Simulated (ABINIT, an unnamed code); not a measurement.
# Quasiparticle gap of ZrSe2 (P-3m1) in ABINIT

Aim: the G0W0 gap of ZrSe2 (P-3m1) on PBE, step by step.

Program: ABINIT 10.8.3. Level of theory: PBE and many-body steps on it, plane waves. Results are calculated unless marked as measured.

**The experiments to reproduce.**

- Gap 1.2 eV: fundamental indirect gap, quoted from earlier experiment; bulk crystal (quoted in “Stress-Tuned Optical Transitions in Layered 1T-MX2 (M= Hf, Zr, Sn; X= S, Se) Crystals”, 2022, arxiv:2210.12074).

Report form: the programs' logs are mostly left out.

### Step 1. The structure

It takes space group P-3m1 (No. 164, trigonal). The conventional cell has a = 3.766 Å, b = 3.766 Å, c = 6.150 Å, α = 90.00°, β = 90.00°, γ = 120.00°. Zr has 6 Se at 2.69 Å nearest. Nearest to Se lie 3 Zr at 2.69 Å. Farther neighbours and most contacts between anions are not listed.

 The runs that relaxed it are not among those shown.

### Step 2. Ground state

This step: ABINIT 10.8.3; DFT, PBE, plane waves, norm-conserving pseudopotentials.

The ground-state density comes first.

Contents of run.abi:

```
acell 3*1.0 Angstrom
rprim 
  3.765999999623 0.000000000087 0.000000000000
  -1.882999999887 3.261451670282 0.000000000000
  0.000000000000 0.000000000000 6.150000000000
ntypat 2
znucl 40 34
natom 3
typat 1 2 2
xred 
  -0.000000000000 -0.000000000000 0.000000000000
  0.666666666667 0.333333333333 0.741954167904
  0.333333333333 0.666666666667 0.258045832096
pp_dirpath "pseudos"
pseudos "Zr.upf, Se.upf"
ecut 39
ngkpt 6 6 4
nshiftk 1
shiftk 0 0 0
kptopt 1
chksymbreak 0
nband 27
occopt 1
tolvrs 1e-10
nstep 60
prtwf 0
optforces 0
optstress 0
indata_prefix "in"
outdata_prefix "out"
tmpdata_prefix "tmp"
```

Run with:

```
OMP_NUM_THREADS=1 mpirun -n 8 abinit run.abi > log
```

It took 24 s on 8 MPI ranks of Arm Neoverse V2, shared host; peak memory 0.77 GiB; 3.2 min of CPU time.

Numbers from this step:

- total energy: -7979.4720 eV
- gap: 0.1902 eV
- k of the valence top: 0, 0, 0
- k of the conduction bottom: 0.5, 0, 0.5
- least direct gap: 1.017 eV

The gap is indirect, with the least direct gap 0.83 eV higher.

### Step 3. Bands along the symmetry lines

Levels along a band path, at the cheap level, show where the edges lie and whether the meshes to come will hold them.

Contents of run.abi:

```
acell 3*1.0 Angstrom
rprim 
  3.765999999623 0.000000000087 0.000000000000
  -1.882999999887 3.261451670282 0.000000000000
  0.000000000000 0.000000000000 6.150000000000
ntypat 2
znucl 40 34
natom 3
typat 1 2 2
xred 
  -0.000000000000 -0.000000000000 0.000000000000
  0.666666666667 0.333333333333 0.741954167904
  0.333333333333 0.666666666667 0.258045832096
pp_dirpath "pseudos"
pseudos "Zr.upf, Se.upf"
ecut 39
iscf -2
irdden 1
kptopt 0
nkpt 75
kpt 
  0.00000000 0.00000000 0.00000000
  0.06250000 0.00000000 0.00000000
  0.12500000 0.00000000 0.00000000
  0.18750000 0.00000000 0.00000000
  0.25000000 0.00000000 0.00000000
  0.31250000 0.00000000 0.00000000
  0.37500000 0.00000000 0.00000000
  0.43750000 0.00000000 0.00000000
  0.50000000 0.00000000 0.00000000
  0.47916667 0.04166667 0.00000000
  0.45833333 0.08333333 0.00000000
  0.43750000 0.12500000 0.00000000
  0.41666666 0.16666666 0.00000000
  0.39583333 0.20833333 0.00000000
  0.37500000 0.25000000 0.00000000
  0.35416666 0.29166666 0.00000000
  0.33333333 0.33333333 0.00000000
  0.29166666 0.29166666 0.00000000
  0.25000000 0.25000000 0.00000000
  0.20833333 0.20833333 0.00000000
  0.16666666 0.16666666 0.00000000
  0.12500000 0.12500000 0.00000000
  0.08333333 0.08333333 0.00000000
  0.04166667 0.04166667 0.00000000
  0.00000000 0.00000000 0.00000000
  0.00000000 0.00000000 0.06250000
  0.00000000 0.00000000 0.12500000
  0.00000000 0.00000000 0.18750000
  0.00000000 0.00000000 0.25000000
  0.00000000 0.00000000 0.31250000
  0.00000000 0.00000000 0.37500000
  0.00000000 0.00000000 0.43750000
  0.00000000 0.00000000 0.50000000
  0.06250000 0.00000000 0.50000000
  0.12500000 0.00000000 0.50000000
  0.18750000 0.00000000 0.50000000
  0.25000000 0.00000000 0.50000000
  0.31250000 0.00000000 0.50000000
  0.37500000 0.00000000 0.50000000
  0.43750000 0.00000000 0.50000000
  0.50000000 0.00000000 0.50000000
  0.47916667 0.04166667 0.50000000
  0.45833333 0.08333333 0.50000000
  0.43750000 0.12500000 0.50000000
  0.41666666 0.16666666 0.50000000
  0.39583333 0.20833333 0.50000000
  0.37500000 0.25000000 0.50000000
  0.35416666 0.29166666 0.50000000
  0.33333333 0.33333333 0.50000000
  0.29166666 0.29166666 0.50000000
  0.25000000 0.25000000 0.50000000
  0.20833333 0.20833333 0.50000000
  0.16666666 0.16666666 0.50000000
  0.12500000 0.12500000 0.50000000
  0.08333333 0.08333333 0.50000000
  0.04166667 0.04166667 0.50000000
  0.00000000 0.00000000 0.50000000
  0.50000000 0.00000000 0.50000000
  0.50000000 0.00000000 0.43750000
  0.50000000 0.00000000 0.37500000
  0.50000000 0.00000000 0.31250000
  0.50000000 0.00000000 0.25000000
  0.50000000 0.00000000 0.18750000
  0.50000000 0.00000000 0.12500000
  0.50000000 0.00000000 0.06250000
  0.50000000 -0.00000000 0.00000000
  0.33333333 0.33333333 0.50000000
  0.33333333 0.33333333 0.43750000
  0.33333333 0.33333333 0.37500000
  0.33333333 0.33333333 0.31250000
  0.33333333 0.33333333 0.25000000
  0.33333333 0.33333333 0.18750000
  0.33333333 0.33333333 0.12500000
  0.33333333 0.33333333 0.06250000
  0.33333333 0.33333333 0.00000000
istwfk *1
nband 29
nbdbuf 2
tolwfr 1e-08
nstep 40
prtwf 0
prtvol 0
indata_prefix "in"
outdata_prefix "out"
tmpdata_prefix "tmp"
```

Wall time 35 s (8 MPI ranks); peak memory 0.75 GiB; 4.7 min of CPU time.

This step gave:

| Quantity | Value |
| --- | --- |
| gap | 0.1902 eV |
| k of the valence top | 0, 0, 0 |
| k of the conduction bottom | 0.5, 0, 0.5 |
| least direct gap | 1.017 eV |

The gap is 0.190 eV, as in the run before at this level.

The electronic bands at the labelled points (eV, zero at the top of the highest filled band):

```
    point  band 19  band 20  band 21  band 22  band 23  band 24  band 25  band 26
        Γ    -2.67    -0.04    -0.04     0.00     1.02     1.02     1.38     4.12
  halfway    -2.78    -2.46    -1.12    -0.77     0.75     2.07     2.18     4.22
        M    -2.79    -2.49    -2.30    -1.40     0.41     2.54     2.92     4.71
  halfway    -2.63    -2.51    -2.49    -1.90     1.29     2.50     2.69     4.12
        K    -3.65    -2.40    -2.40    -1.82     1.75     2.56     2.56     3.98
  halfway    -3.14    -2.40    -1.89    -0.84     1.16     1.92     2.54     3.60
        Γ    -2.67    -0.04    -0.04     0.00     1.02     1.02     1.38     4.12
  halfway    -2.64    -1.12    -0.14    -0.14     1.00     1.00     1.72     4.35
        A    -2.61    -2.29    -0.25    -0.25     0.99     0.99     1.84     4.58
  halfway    -2.50    -2.31    -1.15    -1.08     0.72     2.16     2.61     3.65
        L    -2.71    -2.65    -1.01    -1.01     0.19     2.53     2.90     4.31
  halfway    -2.70    -2.64    -1.98    -1.42     0.93     2.45     2.59     4.12
        H    -3.39    -2.54    -2.09    -2.09     1.80     2.07     2.07     4.88
  halfway    -2.55    -2.03    -1.91    -1.13     1.39     1.56     2.84     3.83
        A    -2.61    -2.29    -0.25    -0.25     0.99     0.99     1.84     4.58
jump to L    -2.71    -2.65    -1.01    -1.01     0.19     2.53     2.90     4.31
  halfway    -2.64    -2.61    -1.63    -1.19     0.35     2.53     2.91     4.62
        M    -2.79    -2.49    -2.30    -1.40     0.41     2.54     2.92     4.71
jump to H    -3.39    -2.54    -2.09    -2.09     1.80     2.07     2.07     4.88
  halfway    -3.67    -2.24    -2.24    -2.13     1.78     2.29     2.29     4.42
        K    -3.65    -2.40    -2.40    -1.82     1.75     2.56     2.56     3.98
```

### Step 4. Empty states on the mesh, 3×3×2 mesh, 176 bands

The sums over transitions need many empty states on a uniform mesh; this step solves for them.

Contents of run.abi:

```
acell 3*1.0 Angstrom
rprim 
  3.765999999623 0.000000000087 0.000000000000
  -1.882999999887 3.261451670282 0.000000000000
  0.000000000000 0.000000000000 6.150000000000
ntypat 2
znucl 40 34
natom 3
typat 1 2 2
xred 
  -0.000000000000 -0.000000000000 0.000000000000
  0.666666666667 0.333333333333 0.741954167904
  0.333333333333 0.666666666667 0.258045832096
pp_dirpath "pseudos"
pseudos "Zr.upf, Se.upf"
ecut 39
ngkpt 3 3 2
nshiftk 1
shiftk 0 0 0
kptopt 1
chksymbreak 0
irdden 1
istwfk *1
nband 176
prtvol 0
optdriver 6
gwr_task "HDIAGO"
paral_kgb 0
occopt 1
indata_prefix "in"
outdata_prefix "out"
tmpdata_prefix "tmp"
```

Wall time 1.9 min (8 MPI ranks); peak memory 14 GiB; 15 min of CPU time.

Numbers from this step:

```yaml
gap: 0.4718 eV
k_of_the_valence_top: 0, 0, 0
k_of_the_conduction_bottom: 0.3333, 0, 0.5
least_direct_gap: 1.017 eV
k_points_computed: 6
lowest_point_of_the_top_converged_band_above_the_valence_top: 79.0043 eV
```

On this mesh the gap is 0.472 eV. The earlier step found 0.190 eV, so this mesh misses an edge.

### Step 5. Screening, 3×3×2 mesh, 168 bands, screening to 149.7 eV

The RPA dielectric matrix is built and inverted for each q.

This step: RPA screening on PBE, plane waves, norm-conserving pseudopotentials.

run.abi, as its differences from that of step 4:

```diff
@@ -21,10 +21,11 @@
 chksymbreak 0
-irdden 1
 istwfk *1
-nband 176
-prtvol 0
-optdriver 6
-gwr_task "HDIAGO"
-paral_kgb 0
 occopt 1
+irdwfk 1
+optdriver 3
+nband 168
+ecuteps 5.5
+inclvkb 2
+awtr 1
+symchi 1
 indata_prefix "in"
```

The job ended after 21 s (8 MPI ranks; peak memory 1.7 GiB).

Numbers from this step:

- ε∞ with local fields, on this mesh, along the program's q direction: 33.18
- the same without local fields: 38.27
- plasma frequency: 28.34 eV
- plane waves in the screening matrix: 313

Local fields lower ε∞ by 13 %. On a Γ-centred mesh this coarse the value itself is usually too large, while a short band sum pulls it down.

### Step 6. Self-energy, 3×3×2 mesh, 168 bands, screening to 149.7 eV

The self-energy is evaluated for the states that the input lists, and the levels follow from it, in one-shot runs by the linearised quasiparticle equation.

This step: G0W0 on PBE, plane waves, norm-conserving pseudopotentials.

run.abi, as its differences from that of step 5:

```diff
@@ -24,8 +24,17 @@
 irdwfk 1
-optdriver 3
+optdriver 4
 nband 168
+gwcalctyp 0
+ecutsigx 39
+symsigma 1
+nkptgw 2
+kptgw 
+  0.0000000000 0.0000000000 0.0000000000
+  0.3333333333 0.0000000000 0.5000000000
+bdgw 
+  20 24
+  21 24
 ecuteps 5.5
-inclvkb 2
-awtr 1
-symchi 1
+irdscr 1
+ppmodel 1
 indata_prefix "in"
```

Run time: 9.2 s. Hardware: 8 MPI ranks; peak memory 1.4 GiB; 73 s of CPU time.

Numbers from this step:

```
G0W0 gap on the points computed              : 1.732 eV
starting gap on the mesh                     : 0.4718 eV
k of the valence top                         : 0, 0, 0
k of the conduction bottom                   : 0.3333, 0, 0.5
Z at the valence top                         : 0.788
Z at the conduction bottom                   : 0.788
least direct G0W0 gap on the computed points : 2.54 eV
```

The gap on the mesh goes from 0.47 eV to 1.73 eV, a correction of +1.26 eV. The start differs from the 0.19 eV found before because the two sample other k points.

Limits: finite bands, cutoff and mesh; exchange with frozen shells missing; no spin-orbit coupling; coarse k mesh. v1 is the top filled band, c1 the lowest empty one. The levels before and after the correction (eV, zero at the valence-band top of each column):

```
           conduction bottom  valence top
Kohn-Sham               0.47         0.00
     G0W0               1.73         0.00
```

```
                      level  energy (eV)
Kohn-Sham           Γ v3-v2       -0.039
Kohn-Sham              Γ v1        0.000
Kohn-Sham           Γ c1-c2        1.017
Kohn-Sham  (0.333 0 0.5) v2       -1.216
Kohn-Sham  (0.333 0 0.5) v1       -1.104
Kohn-Sham  (0.333 0 0.5) c1        0.472
Kohn-Sham  (0.333 0 0.5) c2        2.391
     G0W0           Γ v3-v2       -0.098
     G0W0              Γ v1        0.000
     G0W0           Γ c1-c2        2.540
     G0W0  (0.333 0 0.5) v2       -1.167
     G0W0  (0.333 0 0.5) v1       -1.033
     G0W0  (0.333 0 0.5) c1        1.732
     G0W0  (0.333 0 0.5) c2        3.872
```

### Step 7. Where the time went

Times are wall times on 8 MPI ranks of Arm Neoverse V2, shared host, good to a factor of about two.

```
                          step     time  share  memory (GiB)
                  ground state     24 s   12 %          0.77
bands along the symmetry lines     35 s   17 %          0.75
      empty states on the mesh  1.9 min   56 %            14
                     screening     21 s   10 %           1.7
                   self-energy    9.2 s    5 %           1.4
```

### Step 8. Summary of results

```
PBE gap                              : 0.19 eV, indirect
G0W0 gap on the mesh                 : 1.73 eV
G0W0 gap over the zone (rigid shift) : 1.45 eV
GW settings                          : 3×3×2 mesh, 168 bands, screening to 149.7 eV, Godby-Needs plasmon pole
known limits                         : not at the basis limit; exchange with frozen shells missing; mesh may overstate the screening; no spin-orbit coupling; coarse k mesh
```

What this shows: G0W0 moves the gap on the mesh from 0.47 eV to 1.73 eV (+1.26 eV), with Z of 0.79 and 0.79 at the edges. The mesh misses the band edges by 0.28 eV in all; a rigid shift gives 1.45 eV for the zone. Local fields lower the RPA ε∞ on this mesh from 38.27 to 33.18; a Γ-centred mesh this coarse tends to raise both, most where the direct gap is narrow, while a short band sum lowers them. Only 2 of the mesh's irreducible points were corrected, so a valley elsewhere could overtake. The dearest step here is «empty states on the mesh». Against experiment, by G0W0@PBE: the gap of 1.45 eV lies +0.25 eV from the measured 1.2 eV (indirect, quoted 2022). The calculation has static nuclei and no excitons; a measured gap holds zero-point and thermal motion, which mostly lowers it. Bands and cutoff are finite, so the gap is not at the basis limit. The miss can reach some tenths of an eV and take either sign; the mesh is an error of its own. In the G0W0 run levels were corrected at 2 k points alone, so a gap called «on the mesh» is the least over those, and an edge elsewhere would be missed. A denser mesh or path gives a starting gap of 0.19 eV: the GW mesh misses a band edge, so its gaps are not the fundamental one. The 3×3×2 mesh is coarse for this cell, which bears on the long-range parts of exchange and screening. The norm-conserving file of at least one element keeps a d shell over frozen s and p shells of the same row. Exchange with those shells is missing from the self-energy, an error of 0.3 to 0.9 eV in cases checked, whose sign depends on which edge lies on those atoms. The RPA ε∞ on this mesh reaches over 25; with a narrow direct gap a coarse mesh can overstate it, and the correction is then too small. The many-body steps are scalar-relativistic: spin-orbit coupling is not in them.

[Paths, hosts, dates, memory and timing lines, banners, echoed tables and standing remarks are left out of the program output.]

[Logs are printed without paths, hosts, clocks, repeated set-up lines and the standing remarks that a program may print on its own settings, such as how far it seeks lower states.]

[Runs of the session that timed out or met a known fault of the program may be left out.]

[Hosts, paths, dates, database ids (printed as entryN), source tags and the programs' standing remarks are cut or masked in the printed files.]

[G0W0 gaps are taken among the corrected bands and points alone; a level outside them can change the order at an edge.]

[Where the unnamed code stands beside ABINIT at settings called matched, ABINIT's density can come from a denser mesh and the files from another edition; pairs whose starting gaps differed by over 0.03 eV were left out, so agreement reads better than it is.]
